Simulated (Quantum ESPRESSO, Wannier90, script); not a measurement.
# MnPt3: a test of exchange couplings that could not be completed, part 2 of 2

Aim: exchange couplings of MnPt3 from a Wannier model, and a test of them on the energies of other orders.

Quantum ESPRESSO, Wannier90 and TB2J; PBE, plane waves, collinear spins.

So far. Step 2 (The magnetic state): The run ends ferromagnetic, in the typed pattern.

### 8. Order ferro +

Level of this step: PBE plane-wave DFT, collinear spins, PseudoDojo norm-conserving scalar-relativistic potentials (Quantum ESPRESSO).

Contents of order.in:

```
&control
  calculation = 'scf', prefix = 'w', outdir = './tmp', pseudo_dir = './pseudo'
/
&system
  ibrav = 0, nat = 4, ntyp = 2
  ecutwfc = 72
  occupations = 'smearing', smearing = 'fd', degauss = 0.003675
  nspin = 2
  starting_magnetization(1) = 0.350
/
&electrons
  conv_thr = 1e-07, mixing_beta = 0.25, mixing_mode = 'local-TF', electron_maxstep = 100
/
CELL_PARAMETERS angstrom
 3.90000000 0.00000000 0.00000000
 0.00000000 3.90000000 0.00000000
 0.00000000 0.00000000 3.90000000
ATOMIC_SPECIES
 Mn 1.0 Mn.upf
 Pt 1.0 Pt.upf
ATOMIC_POSITIONS crystal
 Mn 0.00000000 0.00000000 0.00000000
 Pt 0.00000000 0.50000000 0.50000000
 Pt 0.50000000 0.00000000 0.50000000
 Pt 0.50000000 0.50000000 0.00000000
K_POINTS automatic
 8 8 8 0 0 0
```

On the command line:

```console
> OMP_NUM_THREADS=1 mpirun -n 4 pw.x -nk 4 -in order.in > order.out
```

The log of the run:

```text
[excerpt: banner, timings and solver notes left out]
[banner, memory and clock lines left out]
     bravais-lattice index     =            0
     lattice parameter (alat)  =       7.3699  a.u.
     unit-cell volume          =     400.3045 (a.u.)^3
     number of atoms/cell      =            4
     number of atomic types    =            2
     number of electrons       =        69.00
[...]
xc contribution           =    -179.43957842 Ry
     ewald contribution        =    -742.52407023 Ry
     total magnetization       =     4.22 Bohr mag/cell
     absolute magnetization    =     4.48 Bohr mag/cell
     convergence has been achieved in  10 iterations
     XML data file, charge density, pseudopotentials, collected wavefunctions
                                        0.00s GPU  (     577 calls)
                                        0.00s GPU  (     577 calls)
[key lines of the parts left out:]
!    total energy              =   -1001.48104506 Ry
the Fermi energy is    21.5621 ev
```

The job ended after 39 s (4 MPI ranks of Arm Neoverse V2, shared host; 2.6 min of CPU time).

The run ends ferromagnetic, with a largest moment of 3.81 μB and -0.020 eV an atom from the first run.

### 9. Order antiferro q=(1/2,1/2,1/2) +−

Contents of order.in:

```
&control
  calculation = 'scf', prefix = 'w', outdir = './tmp', pseudo_dir = './pseudo'
/
&system
  ibrav = 0, nat = 8, ntyp = 3
  ecutwfc = 72
  occupations = 'smearing', smearing = 'fd', degauss = 0.003675
  nspin = 2
  starting_magnetization(1) = 0.350
  starting_magnetization(2) = -0.350
/
&electrons
  conv_thr = 1e-07, mixing_beta = 0.25, mixing_mode = 'local-TF', electron_maxstep = 100
/
CELL_PARAMETERS angstrom
 7.80000000 0.00000000 0.00000000
 3.90000000 3.90000000 0.00000000
 3.90000000 0.00000000 3.90000000
ATOMIC_SPECIES
 Mn1 1.0 Mn.upf
 Mn2 1.0 Mn.upf
 Pt 1.0 Pt.upf
ATOMIC_POSITIONS crystal
 Mn1 0.00000000 0.00000000 0.00000000
 Mn2 0.50000000 0.00000000 0.00000000
 Pt 0.50000000 0.50000000 0.50000000
 Pt 0.00000000 0.50000000 0.50000000
 Pt 0.00000000 0.00000000 0.50000000
 Pt 0.50000000 0.00000000 0.50000000
 Pt 0.00000000 0.50000000 0.00000000
 Pt 0.50000000 0.50000000 0.00000000
K_POINTS automatic
 8 8 8 0 0 0
```

The log of the run:

```text
[excerpt: banner, timings and solver notes left out]
[banner, memory and clock lines left out]
     bravais-lattice index     =            0
     lattice parameter (alat)  =      14.7399  a.u.
     unit-cell volume          =     800.6089 (a.u.)^3
     number of atoms/cell      =            8
     number of atomic types    =            3
     number of electrons       =       138.00
[...]
xc contribution           =    -358.88823436 Ry
     ewald contribution        =   -1485.04814047 Ry
     total magnetization       =    -0.00 Bohr mag/cell
     absolute magnetization    =     8.18 Bohr mag/cell
     convergence has been achieved in  11 iterations
     XML data file, charge density, pseudopotentials, collected wavefunctions
                                        0.00s GPU  (     562 calls)
                                        0.00s GPU  (     562 calls)
[key lines of the parts left out:]
!    total energy              =   -2002.93138382 Ry
the Fermi energy is    21.6263 ev
```

The job ended after 4.5 min (4 MPI ranks).

The run ends antiferromagnetic, with a largest moment of 3.79 μB and 0.032 eV an atom from the first run.

### 10. Order antiferro q=(0,1/2,1/2) +−

This run holds the same structure in another cell (a 7.800 → 3.900 Å, b 5.515 → 7.800 Å, α 60.0 → 45.0°, β 45.0 → 90.0°, γ 45.0 → 90.0°).

Contents of order.in:

```
&control
  calculation = 'scf', prefix = 'w', outdir = './tmp', pseudo_dir = './pseudo'
/
&system
  ibrav = 0, nat = 8, ntyp = 3
  ecutwfc = 72
  occupations = 'smearing', smearing = 'fd', degauss = 0.003675
  nspin = 2
  starting_magnetization(1) = 0.350
  starting_magnetization(2) = -0.350
/
&electrons
  conv_thr = 1e-07, mixing_beta = 0.25, mixing_mode = 'local-TF', electron_maxstep = 100
/
CELL_PARAMETERS angstrom
 3.90000000 0.00000000 0.00000000
 0.00000000 7.80000000 0.00000000
 0.00000000 3.90000000 3.90000000
ATOMIC_SPECIES
 Mn1 1.0 Mn.upf
 Mn2 1.0 Mn.upf
 Pt 1.0 Pt.upf
ATOMIC_POSITIONS crystal
 Mn1 0.00000000 0.00000000 0.00000000
 Mn2 0.00000000 0.50000000 0.00000000
 Pt 0.00000000 0.00000000 0.50000000
 Pt 0.00000000 0.50000000 0.50000000
 Pt 0.50000000 0.75000000 0.50000000
 Pt 0.50000000 0.25000000 0.50000000
 Pt 0.50000000 0.25000000 0.00000000
 Pt 0.50000000 0.75000000 0.00000000
K_POINTS automatic
 8 8 8 0 0 0
```

The log of the run:

```text
[excerpt: banner, timings and solver notes left out]
[banner, memory and clock lines left out]
     bravais-lattice index     =            0
     lattice parameter (alat)  =       7.3699  a.u.
     unit-cell volume          =     800.6089 (a.u.)^3
     number of atoms/cell      =            8
     number of atomic types    =            3
     number of electrons       =       138.00
[...]
xc contribution           =    -358.88947495 Ry
     ewald contribution        =   -1485.04814047 Ry
     total magnetization       =    -0.00 Bohr mag/cell
     absolute magnetization    =     8.30 Bohr mag/cell
     convergence has been achieved in  11 iterations
     XML data file, charge density, pseudopotentials, collected wavefunctions
                                        0.00s GPU  (    1447 calls)
                                        0.00s GPU  (    1447 calls)
[key lines of the parts left out:]
!    total energy              =   -2002.95750410 Ry
the Fermi energy is    21.6309 ev
```

The job ended after 9.5 min (4 MPI ranks; 38 min of CPU time).

The run ends antiferromagnetic, with a largest moment of 3.80 μB and -0.012 eV an atom from the first run.

### 11. Results

| Property | Result |
| --- | --- |
| test of the couplings | not completed |

In words: The Wannier model misses the run's bands near the Fermi energy by more than the limits of 50 meV r.m.s. or 400 meV, so its couplings aren't tested.

[Logs and program files are shortened in this print: banners, set-up blocks, solver, clock and traceback lines can be left out without a mark of their own.]

[Logs are printed without paths, hosts, clocks, repeated set-up lines and the standing remarks that a program may print on its own settings, such as how far it seeks lower states.]

[Hosts, paths, dates, database ids (printed as entryN), source tags and the programs' standing remarks are cut or masked in the printed files.]

[Where a cell is said to come from a database of computed structures, the database is the Materials Project.]

[Lattice constants of own cells that a recipe calls measured were typed without a cited source.]

[This study's Quantum ESPRESSO runs used version 7.5.]
